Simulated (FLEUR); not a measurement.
Computed results, one entry a study.

## Collinear magnetic orders of GdS with FLEUR

Symmetry: Fm-3m, No. 225, cubic system. The conventional cell has a = 5.591 Å, b = 5.591 Å, c = 5.591 Å, α = 90.00°, β = 90.00°, γ = 90.00°. Nearest to Gd lie 6 S at 2.80 Å. Nearest to S lie 6 Gd at 2.80 Å. Farther neighbours and most contacts between anions are not listed.

```yaml
method: PBE with U = 6 eV on Gd f; all-electron FLAPW, Dirac cores, scalar-relativistic bands
program: FLEUR MaX-R8.1
settings_of_one_run: kmax 3.69 1/bohr, gmax 11.1 1/bohr, muffin tin radii Gd: 2.8, S: 2.03 bohr, lmax Gd: [10, 8], S: [8, 6], hist occupations, smearing width 0.05 eV, mixer Anderson, mixing 0.05, max iterations 120, stop 0.0001 me/bohr³, collinear spin, 8×8×4 k-mesh, double counting FLL, mesh matched on, seeded occupations whole cubic f orbitals, Hund's first rule, starting moments 7 -7 0 0 μB
cost: 4 runs, 4 min in all on 4 MPI ranks of Intel Xeon Platinum 8488C (Sapphire Rapids), shared host (the runs of this entry)
notes: Only 4 starts were tried; other patterns of signs, canted and longer-period orders were not.
lowest_state_found: antiferromagnetic (initial antiferro q=(0,0,1/2) +-)
largest_site_spin_moment: 7.16 μB
next_finished_state: ferromagnetic, 17.0 meV a seeded atom higher
spinless_run_over_the_lowest_under_a_u_no_clean_measure_of_the_moments: 16042 meV a seeded atom
```

The lowest state found is antiferromagnetic, reached from the start antiferro q=(0,0,1/2) +-, with moments up to 7.16 μB. The next finished state costs 17 meV a seeded atom.

[Logs and program files are shortened in this print: banners, set-up blocks, solver, clock and traceback lines can be left out without a mark of their own.]

[Logs are printed without paths, hosts, clocks, repeated set-up lines and the standing remarks that a program may print on its own settings, such as how far it seeks lower states.]

[Hosts, paths, dates, database ids (printed as entryN), source tags and the programs' standing remarks are cut or masked in the printed files.]

[Where a cell is said to come from a database of computed structures, the database is the Materials Project.]
